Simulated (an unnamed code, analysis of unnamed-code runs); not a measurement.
# V_C in SiC (F-43m), charge +2, part 2 of 2

Aim: the structure, spin and electronic states of V_C in SiC (F-43m) with charge +2. The model is a cell of 54 host atoms with 1 C taken out.

unnamed code; plane-wave PAW DFT, PBE; relaxation and single points of a defect supercell at fixed charge in a uniform background.

So far: Set-up; Relaxation, PBE.

## (3) Single point on the relaxed structure

Level of this step: plane-wave PAW DFT, PBE; single point of a charged defect supercell on the structure relaxed with PBE; PAW set soft_1 (unnamed code).

Defect states can disperse in a cell of this size, so the energy is taken again at a 2×2×2 shifted mesh, on the relaxed structure. This run also reports how far each state near the gap is spread.

The sampling is now a 2×2×2 shifted mesh.

Input file qp2.point/input.yaml:

```yaml
crystal:
  checkpoint: "../qp2.relax_smeared.run"
  host: checkpoint
total_charge: 2
basis:
  ecutwfc: 420
  xc_grid: 2
hamiltonian:
  xc: pbe
  pseudopotentials: { kind: paw, paw: { folder: soft_1 } }
kpoints:
  mp_grid: { grid: [2, 2, 2], shift: [0.5, 0.5, 0.5] }
scf:
  occupations: { method: fermi_dirac, width: 0.01 }
  max_iter: 100
output:
  forces: true
  eigenvalues: true
  charged_corrections:
    epsilon: 7.06
    static_epsilon: 10.43
    defect_position: [0.416667, 0.416667, 0.416667]
  eigenstates: { localisation: true }
  populations: true
checkpoint:
  read: "../qp2.relax_smeared.run"
  write: "../qp2.point.run"
  compress: false
  write_wavefunctions: false
  write_every: 100000
```

Started as:

```
> dft run input.yaml --threads 4 --pin off --max-ram 7536MiB --backend cpu --events-out ev --progress --plain --runs-dir out
```

Numbers of over 12 decimals in the logs are rounded to 6 here.

The log of the run:

```text
[...]
Warning: the atoms were moved onto the symmetric positions of the space group found under crystal.symmetry.tolerance 1.0e-5 (fractional; [...]
Warning: crystal.symmetry: narrowed to the stabiliser of the k-point mesh — unitary ops 24 → 6; [...]
Warning: checkpoint.read: the run can stay near the saved state's solution: 13 site(s) moved relative to the saved geometry (max |Δs| = 4.509e-6 fractional); [...]
crystal.checkpoint: the structure is that of <dir>, a `relax` run, at its step 6: its result, under pbe at a charge of 2 e; 53 atoms read, 0 with a starting moment; crystal.structure_sha256 for this input is
[...]
Crystal: 53 atoms, lattice volume = 566.950 Å³
Basis set: ecut = 420 eV, 11017 PW (Γ), exchange–correlation on 128×128×128 points (8 copies of the dense FFT grid, shifted against one another)
Bands: 158, of which v1, the nominal top of the filled ones, is band 105 counted from 1 (104 counted from 0)
Symmetry: 6 space group operations
k-points: 2 of 8 (time reversal used)
[...]
iter 1 solved again at ethr=3.41e-4 eV; its pass at ethr=3.10e-3 eV (dr2=7.15e-1 eV) is discarded
[...]
SCF iter   7: F=-23719.519884 eV  HF=-23719.519884 eV  |F-HF|=8.73e-9  |Δ(HF+E_count)|=   4.26e-9  Δρ=2.55e-6  dr2=3.05e-8  ethr=4.76e-11  ⟨swp⟩=8.5  Hψ=1579  notcnv=0
SCF 1 converged in 7 iterations: F = -23719.519884 eV  dr2 = 3.05e-8
[...]
SCF converged after 7 iterations
Free energy (F): -23719.519884 eV
[...]
Internal energy: -23719.519884 eV  (E = F + TS)
E sigma→0 (E₀):  -23719.519884 eV
Fermi energy:    9.786380 eV
[...]
--- Forces (eV/Å), atoms counted from 1 ---
  atom   1  Si    -0.02601842    -0.02601842    -0.02601842
  atom   2  C      0.00496217     0.00496217     0.00496217
  [... 9 atoms left out ...]
  atom  12  C      0.00081500    -0.04653308     0.00718121
  [... 3 atoms left out ...]
  atom  16  C      0.00081500     0.00718121    -0.04653308
  [... 10 atoms left out ...]
  atom  27  Si     0.10863249     0.10863249     0.10863249
  atom  28  Si    -0.09635247    -0.09635247     0.07197107
  atom  29  C     -0.00982361    -0.00982361     0.08560948
  [... 1 atom left out ...]
  atom  31  C     -0.04653308     0.00718121     0.00081500
  atom  32  Si    -0.09635247     0.07197107    -0.09635247
  atom  33  C     -0.00982361     0.08560948    -0.00982361
  [... 10 atoms left out ...]
  atom  44  Si     0.07197107    -0.09635247    -0.09635247
  atom  45  C      0.08560948    -0.00982361    -0.00982361
  [... 8 atoms left out ...]
  max |Σ_I F_I| component: 1.56e-5 eV/Å
--- Charged-cell corrections in eV (Makov–Payne, q = +2.000 e, ε = 7.060 of the electrons, 10.430 with the ions) ---
[...]
E_corr1          = +1.423536  (monopole, q²α_M/2εL)
  F Makov-Payne    = n/a  (the rows are of the electrons' constant alone; dft place-levels tells what screens the charge)
[...]
--- Band table (eV) ---
[...]
--- Löwdin populations: 53 sites ---
  site symbol       q [e]
     0     Si      2.9765
     1      C      4.9044
  [... 9 atoms left out ...]
    11      C      4.8781
  [... 3 atoms left out ...]
    15      C      4.8781
  [... 10 atoms left out ...]
    26     Si      3.1263
    27     Si      3.1183
    28      C      4.8765
  [... 1 atom left out ...]
    30      C      4.8781
    31     Si      3.1183
    32      C      4.8765
  [... 10 atoms left out ...]
    43     Si      3.1183
    44      C      4.8765
  [... 8 atoms left out ...]
  spilling = 0.009372 (of n_electrons = 210.000000)
```

It took 10 s on 4 threads of Arm Neoverse V2, shared host; peak memory 1.2 GiB; 38 s of CPU time.

In the SCF lines HF is the Harris–Foulkes energy and dr2 the Hartree energy of the density residual, in eV; the loop may stop once dr2 is under the threshold and the program's other checks hold. Hψ counts applications of the Hamiltonian.

Under PBE at a 2×2×2 shifted mesh the largest force component on this structure is 0.14 eV/Å, so it isn't at rest in these settings.

States next to the filling edge at the first k-point, on the run's own zero (eigenstates.tsv). The participation number counts the atoms that a state is spread over, of 53; bands count from 0.

```csv
spin,band,energy (eV),occupation,participation,largest share on,share
both,99,8.298,2.00,38.1,C12,0.04
both,100,8.368,2.00,34.7,C53,0.06
both,101,8.442,2.00,37.8,C18,0.05
both,102,8.442,2.00,37.8,C49,0.05
both,103,8.922,2.00,32.6,C6,0.05
both,104,8.922,2.00,32.6,C37,0.05
both,105,11.162,0.00,9.1,Si27,0.29
both,106,11.471,0.00,23.3,Si32,0.14
both,107,11.471,0.00,23.3,Si28,0.15
both,108,11.754,0.00,47.1,Si27,0.05
both,109,11.933,0.00,27.7,Si32,0.11
```

Under PBE at the first k-point of a 2×2×2 shifted mesh, the highest filled state is spread over 33 of 53 atoms, and the lowest empty one, 2.24 eV above it, is spread over 9 of 53 atoms.

Löwdin populations of the atoms near the centre, and their excess over far atoms of the same element, which can also hold differences between inequivalent host sites (the log counts sites from 0):

| atom | distance from the centre (Å) | electrons | excess |
| --- | --- | --- | --- |
| Si32 | 2.04 | 3.118 | 0.143 |
| Si28 | 2.04 | 3.118 | 0.143 |
| Si44 | 2.04 | 3.118 | 0.143 |
| Si27 | 2.05 | 3.126 | 0.151 |
| C33 | 3.09 | 4.876 | -0.026 |
| C16 | 3.09 | 4.878 | -0.025 |
| C31 | 3.09 | 4.878 | -0.025 |
| C29 | 3.09 | 4.876 | -0.026 |

From the caveats of place-levels on the PBE run of this state at a 2×2×2 shifted mesh, each cut to its opening words:

- charge +2: it parts from the run at its places by a charge that spreads by about 1.8 Å along one vector (1.3 Å or more is wide), by its potential at epsilon 7.06, taken [...]
- charge +2: its alignment with the host at atomic sites is doubtful: the mean over the far sites moves by -0.2418 eV from their farther parts to their nearer, more than [...]

## (4) Results

```yaml
charge: +2
total_moment: none, the run has no spin polarisation
energy_gained_in_the_first_finished_relaxation_of_this_state_as_set_up: 2.70 eV, from the randomly displaced start
largest_displacement_from_the_ideal_sites: 0.14 Å
atoms_nearest_to_the_centre: Si 2.04, Si 2.04, Si 2.04, Si 2.05, C 3.09, C 3.09, C 3.09, C 3.09, C 3.09, C 3.09, C 3.09, C 3.10, C 3.10, C 3.10 Å
highest_filled_state_at_the_first_k_point: spread over 33 of 53 atoms
lowest_empty_state_at_the_first_k_point: 2.24 eV above it, spread over 9 of 53 atoms
```

What this shows: At charge +2 the cell relaxes by 2.70 eV from its start (a figure that depends in part on that start) in its first finished relaxation; after the last one (PBE) atoms stand up to 0.14 Å from the ideal sites; at the first k-point the highest filled state is spread over 33 of 53 atoms and the lowest empty one lies 2.24 eV above it. place-levels (PBE) holds charge +2 at 0 μB (lowest) and 2 μB (1.76 eV over the lowest), and puts (+2/+1) at 1.04 eV above the valence top, with a gap of 1.37 eV. The energy fell by 2.703 eV from the randomly displaced start; against the sites as typed, Si44 ends farthest off, by 0.14 Å, once the mean shift is taken out. Against a neutral run at the same places, place-levels reads the difference in charge as wide (1.77 Å where it is widest against the cell, wide from 1.31 Å); the carrier so read can be that of either run. Keep in mind: PBE makes the gap too small and tends to spread out bound carriers; force components of up to 0.14 eV/Å remain in a run at the final settings.

[Logs are printed without paths, hosts, clocks, repeated set-up lines and the standing remarks that a program may print on its own settings, such as how far it seeks lower states.]

[Hosts, paths, dates, database ids (printed as entryN), source tags and the programs' standing remarks are cut or masked in the printed files.]

[A defect's name tells the site on which it was built; relaxed atoms can leave that site.]

[For some hosts the program warned that the k-mesh of the response run may be too coarse for force constants and the static dielectric constant; such warnings are not shown here.]
